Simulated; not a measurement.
# Hf: what the settings do to the optical spectrum

How far do the settings move the optical read-outs of Hf?

Main program and level: unnamed code; DFT, PBE, plane-wave PAW, default files, scalar-relativistic, independent-particle optical response without local fields.

### Step 1. The structure

The structure is hexagonal, space group P6_3/mmc (No. 194). The conventional cell has a = 3.197 Å, b = 3.197 Å, c = 5.058 Å, α = 90.00°, β = 90.00°, γ = 120.00°. Nearest to Hf lie 12 Hf at 3.13 to 3.20 Å.

Structure file:

```cif
data_structure
_symmetry_space_group_name_H-M 'P 1'
_symmetry_Int_Tables_number 1
_cell_length_a 3.1967
_cell_length_b 3.1967
_cell_length_c 5.0578
_cell_angle_alpha 90.000
_cell_angle_beta 90.000
_cell_angle_gamma 120.000
_cell_volume 44.76
loop_
_atom_site_label
_atom_site_type_symbol
_atom_site_fract_x
_atom_site_fract_y
_atom_site_fract_z
_atom_site_occupancy
Hf1 Hf 0.66667 0.33333 0.75000 1
Hf2 Hf 0.33333 0.66667 0.25000 1
```

### Step 2. Spectrum

The spectrum is a sum over vertical transitions between filled and empty bands at the fixed density, so many empty bands are needed.

The input, input.yaml:

```yaml
crystal:
  lattice:
    - [3.1967, 0.0, 0.0]
    - [-1.59835, 2.7684234083, 0.0]
    - [0.0, 0.0, 5.0578]
  atoms:
    - { symbol: Hf, position: [0.6666666667, 0.3333333333, 0.75] }
    - { symbol: Hf, position: [0.3333333333, 0.6666666667, 0.25] }
kpoints:
  mp_grid: { grid: [11, 11, 6] }
scf:
  occupations: { method: fermi_dirac, width: 0.05 }
hamiltonian:
  xc: pbe
  pseudopotentials: { kind: paw }
output:
  optics:
    e_range: [0, 20]
    de: 0.05
    sigma: 0.1
    drude_damping: 0.03
    nscf_kmesh: { grid: [12, 12, 7] }
    bands: { spectra_wanted_up_to: 20 }
```

Run with:

```bash
> dft run input.yaml --threads 4 --pin off --max-ram 8192MiB --backend cpu --events-out ev --progress --plain --runs-dir out
```

Numbers of over 12 decimals in the logs are rounded to 6 here.

The log of the run:

```text
[...]
Crystal: 2 atoms, lattice volume = 44.761 Å³
Basis set: ecut = 420 eV, 881 PW (Γ)
Bands: 32, of which v1, the nominal top of the filled ones, is band 26 counted from 1 (25 counted from 0)
[...]
Space group: P63/mmc (ITA 194), of the structure as read, at distance tolerance 3.6e-5 Å
k-points: 64 of 726
[...]
SCF 1 converged in 9 iterations: F = -31442.728507 eV  dr2 = 9.91e-12
[...]
SCF converged after 9 iterations
Free energy (F): -31442.728507 eV
[...]
Fermi energy:    19.888659 eV
[...]
(head of the table of spectra)
# intraband_term = drude
# n_periodic_directions = 3
# eps1_interband_at_0(xx yy zz xy xz yz) = 93.755417 93.755417 70.803984 0.000000 -0.000000 0.000000
# eps1_interband_at_0_completed(xx yy zz) = 93.821648 93.821648 70.870461
# k_sum = mesh_cells
# eps2_relative_error = 0.0084
# drude_weight_relative_error = 0.0123
# eps1_interband_at_0_relative_error = 0.0172
# f_sum_interband_n_eff(xx yy zz) = 24.226900 24.226900 24.192983
# f_sum_interband_n_eff_momentum_only(xx yy zz) = 19.639865 19.639865 19.574884
# fermi_ev = 19.901677
# fermi_mp_grid = 12 12 7
# fermi_mp_shift = 0 0 0
# occupation_method = fermi_dirac
# smearing_width_ev = 5e-2
# drude_damping_ev = 3e-2
# drude_plasma_energy_squared_ev2(xx yy zz xy xz yz) = 16.807566 16.807566 18.217364 0.000000 0.000000 0.000000
# drude_plasma_energy_ev(xx yy zz) = 4.099703 4.099703 4.268180
# f_sum_intraband_n_eff(xx yy zz) = 0.545615 0.545615 0.591380
# f_sum_n_eff(xx yy zz) = 24.772515 24.772515 24.784364 of n_electrons = 52.000000
```

Elapsed: 23 s, on 4 threads of Arm Neoverse V2, shared host; peak memory 1.2 GiB; 90 s of CPU time.

Numbers from this step:

| Quantity | Value |
| --- | --- |
| main peak of the optical conductivity above 1 eV, first axis | 2.346 eV |
| Drude plasma energy, first axis | 4.100 eV |
| bands summed | 58 |
| spectra valid up to | 32.85 eV |
| program's estimate of the k-sum error in Im epsilon | 0.84 % |
| electrons in the f-sum | 24.77 |

The Im ε has structure finer than the step of the table below, so its rows give means over 1 eV, whole bins alone (the curve runs from 0.3 to 20 eV). Peaks (eV: height): E ∥ x or y 0.9: 40.0, 2.3: 29.5; E ∥ z 0.8: 101, 1.9: 58.2.

Table of Im ε by photon energy; means over each step:

```tsv
photon energy (eV)	E ∥ x or y	E ∥ z
1	30.4	54.7
2	26.0	34.4
3	17.5	14.6
4	9.72	10.6
5	7.30	6.34
6	6.21	6.20
7	4.27	4.22
8	3.50	2.05
9	3.78	2.85
10	4.41	4.79
11	1.49	1.92
12	1.19	1.27
13	1.38	1.10
14	0.900	0.851
15	0.850	0.812
16	0.672	0.606
17	0.590	0.557
18	0.527	0.492
19	0.269	0.289
```

### Step 3. Functional LDA

The cell stays as it is, so only the potential changes with the functional.

This step: DFT, LDA, plane-wave PAW, default files, scalar-relativistic, independent-particle optical response without local fields.

input.yaml, as its differences from that of step 2:

```diff
@@ -13,3 +13,3 @@
 hamiltonian:
-  xc: pbe
+  xc: lda
   pseudopotentials: { kind: paw }
```

The log of the run:

```text
[...]
Crystal: 2 atoms, lattice volume = 44.761 Å³
Basis set: ecut = 420 eV, 881 PW (Γ)
Bands: 32, of which v1, the nominal top of the filled ones, is band 26 counted from 1 (25 counted from 0)
[...]
k-points: 64 of 726
[...]
SCF 1 converged in 10 iterations: F = -30953.642002 eV  dr2 = 3.40e-13
[...]
SCF converged after 10 iterations
Free energy (F): -30953.642002 eV
[...]
Fermi energy:    19.549422 eV
[...]
(head of the table of spectra)
# intraband_term = drude
# n_periodic_directions = 3
[...]
# eps1_interband_at_0_completed(xx yy zz) = 104.330483 104.330483 77.237682
# k_sum = mesh_cells
# eps2_relative_error = 0.0086
# drude_weight_relative_error = 0.0114
# eps1_interband_at_0_relative_error = 0.0161
# f_sum_interband_n_eff(xx yy zz) = 24.219464 24.219464 24.184727
# f_sum_interband_n_eff_momentum_only(xx yy zz) = 19.643180 19.643180 19.576114
# fermi_ev = 19.558638
# fermi_mp_grid = 12 12 7
# fermi_mp_shift = 0 0 0
# occupation_method = fermi_dirac
# smearing_width_ev = 5e-2
# drude_damping_ev = 3e-2
[...]
# drude_plasma_energy_ev(xx yy zz) = 4.092600 4.092600 4.256302
# f_sum_intraband_n_eff(xx yy zz) = 0.543726 0.543726 0.588093
# f_sum_n_eff(xx yy zz) = 24.763190 24.763190 24.772820 of n_electrons = 52.000000
```

Run time: 24 s. Hardware: 4 threads; peak memory 1.2 GiB.

Read-outs, printed or worked out from the files:

```
main peak of the optical conductivity above 1 eV, first axis : 2.303 eV
Drude plasma energy, first axis                              : 4.093 eV
spectra valid up to                                          : 32.78 eV
program's estimate of the k-sum error in Im epsilon          : 0.86 %
electrons in the f-sum                                       : 24.76
```

The Im ε, E ∥ x or y has structure finer than the step of the table below, so its rows give means over 1 eV, whole bins alone (the curve runs from 0.3 to 20 eV). Peaks (eV: height): base run 0.9: 40.0, 2.3: 29.5; functional LDA 0.8: 45.5.

The runs together, line E ∥ x or y. The Im ε, E ∥ x or y by photon energy; means over each step:

```tsv
photon energy (eV)	base run	functional LDA
1	30.4	34.9
2	26.0	27.3
3	17.5	17.0
4	9.72	9.75
5	7.30	7.66
6	6.21	6.15
7	4.27	4.03
8	3.50	3.51
9	3.78	4.12
10	4.41	3.85
11	1.49	1.36
12	1.19	1.13
13	1.38	1.34
14	0.900	0.891
15	0.850	0.828
16	0.672	0.695
17	0.590	0.599
18	0.527	0.517
19	0.269	0.264
```

The conductivity's main peak above 1 eV goes from 2.35 to 2.30 eV and the Drude plasma energy along the first axis hardly moves (4.100 to 4.093 eV), at about the same cost.

### Step 4. Functional r2SCAN

r2SCAN is a meta-GGA; through the kinetic-energy density it tends to open gaps somewhat over a GGA.

This step: DFT, r2SCAN, plane-wave PAW, default files, scalar-relativistic, independent-particle optical response without local fields.

input.yaml, as its differences from that of step 3:

```diff
@@ -13,3 +13,3 @@
 hamiltonian:
-  xc: lda
+  xc: r2scan
   pseudopotentials: { kind: paw }
```

The log of the run:

```text
[...]
Crystal: 2 atoms, lattice volume = 44.761 Å³
Basis set: ecut = 500 eV, 1117 PW (Γ), exchange–correlation on 96×96×160 points (64 copies of the dense FFT grid, shifted against one another)
Bands: 32, of which v1, the nominal top of the filled ones, is band 26 counted from 1 (25 counted from 0)
[...]
k-points: 64 of 726
[...]
SCF 1 converged in 11 iterations: F = -31466.129764 eV  dr2 = 3.70e-13
[...]
SCF converged after 11 iterations
Free energy (F): -31466.129764 eV
[...]
Fermi energy:    19.824058 eV
[...]
(head of the table of spectra)
# intraband_term = drude
# n_periodic_directions = 3
[...]
# eps1_interband_at_0_completed(xx yy zz) = 74.675441 74.675441 57.686500
# k_sum = mesh_cells
# eps2_relative_error = 0.0017
# drude_weight_relative_error = 0.0037
# eps1_interband_at_0_relative_error = 0.0124
# f_sum_interband_n_eff(xx yy zz) = 24.999015 24.999015 24.963917
# f_sum_interband_n_eff_momentum_only(xx yy zz) = 18.820646 18.820646 18.763569
# fermi_ev = 19.831098
# fermi_mp_grid = 12 12 7
# fermi_mp_shift = 0 0 0
# occupation_method = fermi_dirac
# smearing_width_ev = 5e-2
# drude_damping_ev = 3e-2
[...]
# drude_plasma_energy_ev(xx yy zz) = 4.199929 4.199929 4.403881
# f_sum_intraband_n_eff(xx yy zz) = 0.572619 0.572619 0.629582
# f_sum_n_eff(xx yy zz) = 25.571634 25.571634 25.593500 of n_electrons = 52.000000
```

Elapsed: 54 s, on 4 threads; peak memory 1.4 GiB; 3.5 min of CPU time.

Numbers from this step:

| Property | Result |
| --- | --- |
| main peak of the optical conductivity above 1 eV, first axis | 2.515 eV |
| Drude plasma energy, first axis | 4.200 eV |
| bands summed | 56 |
| spectra valid up to | 32.88 eV |
| program's estimate of the k-sum error in Im epsilon | 0.17 % |
| electrons in the f-sum | 25.57 |

The Im ε, E ∥ x or y has structure finer than the step of the table below, so its rows give means over 1 eV, whole bins alone (the curve runs from 0.3 to 20 eV). Peaks (eV: height): base run 0.9: 40.0, 2.3: 29.5; functional r2SCAN 1.0: 29.4, 2.5: 28.0, 10.2: 6.46.

The runs together, line E ∥ x or y. Im ε, E ∥ x or y against photon energy; means over each step:

```tsv
photon energy (eV)	base run	functional r2SCAN
1	30.4	21.1
2	26.0	21.9
3	17.5	19.9
4	9.72	10.1
5	7.30	6.93
6	6.21	6.39
7	4.27	4.85
8	3.50	3.17
9	3.78	2.99
10	4.41	4.97
11	1.49	2.94
12	1.19	1.36
13	1.38	1.44
14	0.900	1.20
15	0.850	0.785
16	0.672	0.827
17	0.590	0.615
18	0.527	0.611
19	0.269	0.397
```

The conductivity's main peak above 1 eV goes from 2.35 to 2.51 eV and the Drude plasma energy along the first axis goes from 4.10 to 4.20 eV, at 2.3 times the base run's time.

### Step 5. Spin-orbit coupling

Spin-orbit coupling splits p, d and f bands, most on heavy atoms, and doubles the states to solve for.

This step: DFT, PBE, plane-wave PAW, default files, with spin-orbit coupling, independent-particle optical response without local fields.

input.yaml, as its differences from that of step 4:

```diff
@@ -13,4 +13,7 @@
 hamiltonian:
-  xc: r2scan
-  pseudopotentials: { kind: paw }
+  xc: pbe
+  pseudopotentials: { kind: paw_fr }
+magnetization:
+  noncollinear: true
+  spin_orbit: true
 output:
```

The log of the run:

```text
[...]
Crystal: 2 atoms, lattice volume = 44.761 Å³
Basis set: ecut = 420 eV, 881 PW (Γ)
Bands: 64, of which v1, the nominal top of the filled ones, is band 52 counted from 1 (51 counted from 0)
[...]
k-points: 64 of 726
[...]
SCF 1 converged in 11 iterations: F = -31479.992461 eV  dr2 = 1.63e-12
[...]
SCF converged after 11 iterations
Magnetization: |M| = 0.0000 μB,  M = (+0.0000, +0.0000, +0.0000) μB
[...]
Free energy (F): -31479.992461 eV
[...]
Fermi energy:    19.870122 eV
[...]
(head of the table of spectra)
# intraband_term = drude
# n_periodic_directions = 3
[...]
# eps1_interband_at_0_completed(xx yy zz) = 83.167496 83.167496 156.504946
# k_sum = mesh_cells
# eps2_relative_error = 0.0014
# drude_weight_relative_error = 0.0082
# eps1_interband_at_0_relative_error = 0.0167
# f_sum_interband_n_eff(xx yy zz) = 23.944958 23.944958 23.939820
# f_sum_interband_n_eff_momentum_only(xx yy zz) = 19.503011 19.503011 19.440608
# fermi_ev = 19.878780
# fermi_mp_grid = 12 12 7
# fermi_mp_shift = 0 0 0
# occupation_method = fermi_dirac
# smearing_width_ev = 5e-2
# drude_damping_ev = 3e-2
[...]
# drude_plasma_energy_ev(xx yy zz) = 3.949446 3.949446 4.054420
# f_sum_intraband_n_eff(xx yy zz) = 0.506354 0.506354 0.533628
# f_sum_n_eff(xx yy zz) = 24.451311 24.451311 24.473448 of n_electrons = 52.000000
```

Run time: 11 min. Hardware: 4 threads; peak memory 3 GiB; 29 min of CPU time.

This step gave:

```
main peak of the optical conductivity above 1 eV, first axis : 2.324 eV
Drude plasma energy, first axis                              : 3.949 eV
bands summed                                                 : 110
spectra valid up to                                          : 30.05 eV
program's estimate of the k-sum error in Im epsilon          : 0.14 %
electrons in the f-sum                                       : 24.45
```

The Im ε, E ∥ x or y has structure finer than the step of the table below, so its rows give means over 1 eV, whole bins alone (the curve runs from 0.3 to 20 eV). Peaks (eV: height): base run 0.9: 40.0, 2.3: 29.5; spin-orbit coupling 0.9: 38.8, 2.3: 30.0.

The runs together, line E ∥ x or y. The Im ε, E ∥ x or y by photon energy; means over each step:

```tsv
photon energy (eV)	base run	spin-orbit coupling
1	30.4	30.9
2	26.0	24.8
3	17.5	17.7
4	9.72	9.77
5	7.30	7.03
6	6.21	6.30
7	4.27	4.35
8	3.50	3.44
9	3.78	3.65
10	4.41	4.54
11	1.49	1.66
12	1.19	1.15
13	1.38	1.27
14	0.900	0.977
15	0.850	0.865
16	0.672	0.754
17	0.590	0.544
18	0.527	0.457
19	0.269	0.310
```

The conductivity's main peak above 1 eV goes from 2.35 to 2.32 eV and the Drude plasma energy along the first axis goes from 4.10 to 3.95 eV, at 27 times the base run's time.

### Step 6. The ladder

Times are for 4 threads of Arm Neoverse V2, shared host. The series side by side:

```tsv
no.	run	Drude plasma energy, first axis (eV)	main peak of the optical conductivity above 1 eV, first axis (eV)	time	memory (GiB)
1	spectrum	4.100	2.346	23 s	1.2
2	functional LDA	4.093	2.303	24 s	1.2
3	functional r2SCAN	4.200	2.515	54 s	1.4
4	spin-orbit coupling	3.949	2.324	11 min	3.0
```

### Step 7. Summary of results

```yaml
main_peak_of_the_optical_conductivity_above_1_ev_first_axis: 2.35 eV
drude_plasma_energy_first_axis: 4.10 eV
```

The Drude plasma energy along the first axis moves most in “spin-orbit coupling” (-4 %) and “functional r2SCAN” (+2 %). It changes by under 1 % in “functional LDA”. Along x the bare Drude plasma energy is 4.1 eV; Re ε first rises through zero at 0.61 eV, far lower, because interband transitions screen the carriers. Im ε is 15 there, so the loss peak at that energy is weak. Across the runs of step 6 the Drude plasma energy, first axis runs from 3.95 eV (spin-orbit coupling) to 4.20 eV (functional r2SCAN), while the wall time spans a factor of 27. In the base run ε includes the program's bounded estimate of what the bands above those summed add. The carriers' damping of 0.03 eV is typed, not computed; at 0.8 eV the carriers give 3 % of Im ε along the first axis; the rest comes from the sum over bands, which at low energy also holds close bands and the noise of the mesh. Spin-orbit coupling is left out of the base run although heavy atoms are present. The Fermi-Dirac width of 0.05 eV acts as an electron temperature of 580 K in the carriers' term.

[Logs are printed without paths, hosts, clocks, repeated set-up lines and the standing remarks that a program may print on its own settings, such as how far it seeks lower states.]

[Hosts, paths, dates, database ids (printed as entryN), source tags and the programs' standing remarks are cut or masked in the printed files.]
